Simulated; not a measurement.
# CsBr (Pm-3m): Mg_Cs, q = 0, part 2 of 3

Aim: the structure, spin and electronic states of Mg_Cs in CsBr (Pm-3m) with charge 0. The model is a cell of 64 host atoms with 1 Cs taken out and 1 Mg put in.

Plane-wave PAW DFT, PBE; relaxation and single points of a defect supercell.

So far. Step 2 (The atoms on their starting sites, PBE): The largest moments in the atoms' spheres: Mg57 0.59, Br62 0.02, Br61 0.02, Br53 0.02, Br31 0.02, Br46 0.02 μB.

### Step 3. Relaxation

Level of this step: plane-wave PAW DFT, PBE; relaxation of all atoms of a supercell.

Random displacements of about 0.05 Å break the site symmetry at the start, so that the relaxation can reach a distorted minimum if there is one.

Contents of q0_M1.relax/input.yaml:

```yaml
crystal:
  lattice:
    - [-4.38646812, 4.38646812, 4.38646812]
    - [4.38646812, -4.38646812, 4.38646812]
    - [4.38646812, 4.38646812, -4.38646812]
  atoms:
    - { symbol: Cs, position: [0.0, 0.0, 0.0] }
    - { symbol: Cs, position: [0.0, 0.5, 0.5] }
    - { symbol: Cs, position: [0.5, 0.0, 0.5] }
    - { symbol: Cs, position: [0.5, 0.5, 0.0] }
    - { symbol: Br, position: [0.0, 0.0, 0.5] }
    - { symbol: Br, position: [0.0, 0.5, 0.0] }
    - { symbol: Br, position: [0.5, 0.0, 0.0] }
    - { symbol: Br, position: [0.5, 0.5, 0.5] }
  supercell: [2, 2, 2]
  defects: [{ substitution: { at: 56, symbol: Mg } }]
basis:
  ecutwfc: 420
  xc_grid: 2
hamiltonian:
  xc: pbe
kpoints:
  mp_grid: { grid: [1, 1, 1] }
magnetization:
  spin_polarized: true
  initial_magnetization: 1
  spin_locking: { lock_magnetization: hard }
scf:
  occupations: { method: fixed }
  max_iter: 100
output:
  forces: true
  charged_corrections:
    epsilon: 2.98
    static_epsilon: 12.14
    defect_position: [0.5, 0.5, 0.5]
relax:
  f_tol: 0.02
  max_steps: 60
  random_displacement: { amplitude: 0.05, seed: 19 }
checkpoint:
  write: "../q0_M1.relax.run"
  compress: false
  write_wavefunctions: true
  write_every: 100000
```

Command:

```bash
dft run input.yaml --threads 4 --pin off --max-ram 15073MiB --backend cpu --events-out ev --progress --plain --runs-dir out
```

Numbers of over 12 decimals in the logs are rounded to 6 here.

What it wrote:

```text
[...]
Crystal: 64 atoms, lattice volume = 2700.815 Å³
Basis set: ecut = 420 eV, 52925 PW (Γ), exchange–correlation on 216×216×216 points (8 copies of the dense FFT grid, shifted against one another)
Bands: 321, of which v1, the nominal top of the filled ones, is band 257 counted from 1 (256 counted from 0)
Symmetry: 1 space group operations
k-points: 1
[...]
Starting moments: Σ|m| = 1 μB on 64 of 64 sites
[...]
SCF iter   1: F=—  HF=-266903.717570 eV  |F-HF|=—  |Δ(HF+E_count)|=         —  Δρ=1.30e-2 (↑1.28e-2 ↓1.30e-2)  dr2=4.13e1  dr2_m=3.01e-2  M=1.000 μB ∫|m|=1.016 μB  β_m=0.30  ethr=3.10e-3  ⟨swp⟩=5.0  Hψ=2296  notcnv=0  defer=124
[...]
SCF iter   7: F=-266888.569911 eV  HF=-266888.569900 eV  |F-HF|=1.15e-5  |Δ(HF+E_count)|=   9.17e-5  Δρ=8.54e-6 (↑8.24e-6 ↓8.54e-6)  dr2=8.84e-6  dr2_m=3.42e-8  M=1.000 μB ∫|m|=1.042 μB  ethr=1.95e-9  ⟨swp⟩=3.0  Hψ=2412  notcnv=0
SCF 1 converged in 7 iterations: F = -266888.569911 eV  dr2 = 8.84e-6
[...]
relax step   1: F+E_penalty+E_count = -266888.56991146 eV  Δ(F+E_penalty+E_count) = +0.000e0 eV  max|allowed force component| = 1.677e-1 eV/Å  Δτ_max = 0.0000 Å  (7 SCF iters, dr2 threshold 1.00e-5 eV, accepted)
[...]
relax step   2: F+E_penalty+E_count = -266888.69317287 eV  Δ(F+E_penalty+E_count) = -1.233e-1 eV  max|allowed force component| = 1.119e-1 eV/Å  Δτ_max = 0.0660 Å  (6 SCF iters, dr2 threshold 1.76e-6 eV, accepted)
relax step   3: F+E_penalty+E_count = -266888.79373146 eV  Δ(F+E_penalty+E_count) = -1.006e-1 eV  max|allowed force component| = 9.141e-2 eV/Å  Δτ_max = 0.1437 Å  (7 SCF iters, dr2 threshold 7.82e-7 eV, accepted)
relax step   4: F+E_penalty+E_count = -266888.81679198 eV  Δ(F+E_penalty+E_count) = -2.306e-2 eV  max|allowed force component| = 1.510e-1 eV/Å  Δτ_max = 0.0781 Å  (6 SCF iters, dr2 threshold 3.72e-6 eV, accepted)
relax step   5: F+E_penalty+E_count = -266888.86474687 eV  Δ(F+E_penalty+E_count) = -4.795e-2 eV  max|allowed force component| = 2.236e-1 eV/Å  Δτ_max = 0.1127 Å  (6 SCF iters, dr2 threshold 1.52e-5 eV, accepted)
relax step   6: F+E_penalty+E_count = -266888.97929409 eV  Δ(F+E_penalty+E_count) = -1.145e-1 eV  max|allowed force component| = 2.529e-1 eV/Å  Δτ_max = 0.1956 Å  (5 SCF iters, dr2 threshold 5.00e-5 eV, accepted)
relax step   7: F+E_penalty+E_count = -266889.06761113 eV  Δ(F+E_penalty+E_count) = -8.832e-2 eV  max|allowed force component| = 1.127e-1 eV/Å  Δτ_max = 0.1949 Å  (5 SCF iters, dr2 threshold 6.40e-5 eV, accepted)
relax step   8: F+E_penalty+E_count = -266889.15991089 eV  Δ(F+E_penalty+E_count) = -9.230e-2 eV  max|allowed force component| = 2.056e-1 eV/Å  Δτ_max = 0.1986 Å  (6 SCF iters, dr2 threshold 2.52e-6 eV, accepted)
relax step   9: F+E_penalty+E_count = -266889.23368548 eV  Δ(F+E_penalty+E_count) = -7.377e-2 eV  max|allowed force component| = 1.172e-1 eV/Å  Δτ_max = 0.1913 Å  (6 SCF iters, dr2 threshold 8.38e-6 eV, accepted)
relax step  10: F+E_penalty+E_count = -266889.29738961 eV  Δ(F+E_penalty+E_count) = -6.370e-2 eV  max|allowed force component| = 1.101e-1 eV/Å  Δτ_max = 0.2000 Å  (6 SCF iters, dr2 threshold 4.47e-6 eV, accepted)
relax step  11: F+E_penalty+E_count = -266889.30062728 eV  Δ(F+E_penalty+E_count) = -3.238e-3 eV  max|allowed force component| = 2.896e-1 eV/Å  Δτ_max = 0.1965 Å  (6 SCF iters, dr2 threshold 3.94e-6 eV, accepted)
relax step  12: F+E_penalty+E_count = -266889.32116105 eV  Δ(F+E_penalty+E_count) = -2.053e-2 eV  max|allowed force component| = 7.170e-2 eV/Å  Δτ_max = 0.2000 Å  (5 SCF iters, dr2 threshold 7.40e-5 eV, accepted)
relax step  13: F+E_penalty+E_count = -266889.32328574 eV  Δ(F+E_penalty+E_count) = -2.125e-3 eV  max|allowed force component| = 9.710e-2 eV/Å  Δτ_max = 0.1484 Å  (7 SCF iters, accepted)
relax step  14: F+E_penalty+E_count = -266889.32921401 eV  Δ(F+E_penalty+E_count) = -5.928e-3 eV  max|allowed force component| = 1.963e-2 eV/Å  Δτ_max = 0.0481 Å  (6 SCF iters, dr2 threshold 5.89e-7 eV, accepted)
[...]
relax step  15: F+E_penalty+E_count = -266889.32921402 eV  Δ(F+E_penalty+E_count) = -7.160e-9 eV  max|allowed force component| = 1.962e-2 eV/Å  Δτ_max = 0.0000 Å  (2 SCF iters, accepted)
NSCF: frozen V_eff on 1 k-points
the band table was solved once a step of the walk had ended and its energy, with any forces and stress, was formed, with the checks that follow a solve (3298 applications of the Hamiltonian). They found nothing against the state; [...]
SCF converged after 2 iterations
Magnetization: 1.0000 μB (257.0000 up, 256.0000 down)
Absolute magnetization: 1.0326 μB (∫|ρ↑−ρ↓|, with the PAW one-centre terms)
[...]
Per-site moments (μB) at R_I (Å): [(0.00169151, 1.492819), (0.00087885, 1.543819), (0.000602423, 1.528559), [... 61 left out ...]
Free energy (F): -266889.329214 eV
[...]
Internal energy: -266889.329214 eV  (E = F + TS)
E sigma→0 (E₀):  -266889.329214 eV
Fermi energy:    5.089877 (↑ 5.089877, ↓ 2.481520) eV
[...]
--- Forces (eV/Å), atoms counted from 1 ---
  atom   1  Cs    -0.00311482    -0.00250444    -0.00411661
  atom   2  Cs    -0.00061915    -0.00681822    -0.00521771
  [... 5 atoms left out ...]
  atom   8  Br     0.00995943    -0.00215668     0.00189615
  [... 22 atoms left out ...]
  atom  31  Br    -0.01558680     0.01705769    -0.00223038
  [... 14 atoms left out ...]
  atom  46  Br     0.00208688    -0.00795001     0.00175553
  [... 6 atoms left out ...]
  atom  53  Br     0.00241048     0.00474119    -0.00224624
  [... 3 atoms left out ...]
  atom  57  Mg     0.00622549     0.00256373    -0.01316781
  atom  58  Cs    -0.00544436     0.00163510     0.00302705
  [... 2 atoms left out ...]
  atom  61  Br    -0.00173332    -0.01962318     0.00348895
  atom  62  Br    -0.00109520     0.00034327     0.00664954
  atom  63  Br     0.00142475    -0.00620759    -0.00284351
  atom  64  Br    -0.00068355    -0.00206227     0.00347563
  max |Σ_I F_I| component: 2.28e-5 eV/Å
--- Band table (eV) ---
[...]
--- Relaxed structure (15 steps of the walk, 15 accepted, 0 SCFs on fresh bases) ---
  F+E_penalty+E_count = -266889.32921402 eV   max|allowed force component| = 1.962e-2 eV/Å
  atoms:
    - { symbol: Cs, position: [0.002889, 0.001589, 0.001752] }
    - { symbol: Cs, position: [4.22910637052523e-5, 0.252445, 0.250772] }
    [... 5 atoms left out ...]
    - { symbol: Br, position: [0.276164, 0.282731, 0.302568] }
    [... 22 atoms left out ...]
    - { symbol: Br, position: [0.257118, 0.504538, 0.499803] }
    [... 14 atoms left out ...]
    - { symbol: Br, position: [0.499225, 0.236836, 0.499988] }
    [... 6 atoms left out ...]
    - { symbol: Br, position: [0.494675, 0.496069, 0.232401] }
    [... 3 atoms left out ...]
    - { symbol: Mg, position: [0.418563, 0.466188, 0.499946] }
    - { symbol: Cs, position: [0.509808, 0.760071, 0.750722] }
    [... 2 atoms left out ...]
    - { symbol: Br, position: [0.473673, 0.480120, 0.697407] }
    - { symbol: Br, position: [0.494218, 0.757845, 0.499876] }
    - { symbol: Br, position: [0.763309, 0.497631, 0.499985] }
    - { symbol: Br, position: [0.761783, 0.763119, 0.767006] }
```

The job ended after 8.5 min (4 threads of Arm Neoverse V1, shared host; peak memory 4.9 GiB; 34 min of CPU time).

Step by step:

```
step  energy less that of the first step (eV)  largest force component (eV/Å)
   1                                   0.0000                          0.1677
   2                                  -0.1233                          0.1119
   3                                  -0.2238                          0.0914
   4                                  -0.2469                          0.1510
   5                                  -0.2948                          0.2236
   6                                  -0.4094                          0.2529
   7                                  -0.4977                          0.1127
   8                                  -0.5900                          0.2056
   9                                  -0.6638                          0.1172
  10                                  -0.7275                          0.1101
  11                                  -0.7307                          0.2896
  12                                  -0.7512                          0.0717
  13                                  -0.7534                          0.0971
  14                                  -0.7593                          0.0196
  15                                  -0.7593                          0.0196
```

The atoms that moved most (Å, from the sites as typed, ahead of the random displacement, the mean shift of all atoms taken out):

```
atom      dx      dy      dz  length
Mg57   0.421  -0.418  -1.004   1.166
Cs60   0.009  -0.009  -0.707   0.707
 Br8   0.522   0.404   0.062   0.663
Br61  -0.401  -0.517   0.062   0.658
Cs12  -0.091   0.087  -0.464   0.481
 Cs9  -0.026   0.025  -0.335   0.337
Cs34   0.322   0.065   0.060   0.334
Cs59  -0.066  -0.313   0.061   0.326
```

The largest force component ends at 0.0196 eV/Å, within the tolerance of 0.02 eV/Å. The energy fell by 0.76 eV, counted from the randomly displaced start.

Neighbours of Mg57 at the end:

```
atom  distance (Å)
Br31         2.703
 Br8         2.743
Br61         2.744
Cs12         3.913
Br46         4.062
Cs19         4.164
Cs58         4.170
Br62         4.192
```

(Part 2 of 3 ends here.)

[Logs are printed without paths, hosts, clocks, repeated set-up lines and the standing remarks that a program may print on its own settings, such as how far it seeks lower states.]

[Hosts, paths, dates, database ids (printed as entryN), source tags and the programs' standing remarks are cut or masked in the printed files.]

[A defect's name tells the site on which it was built; relaxed atoms can leave that site.]

[For some hosts the program warned that the k-mesh of the response run may be too coarse for force constants and the static dielectric constant; such warnings are not shown here.]
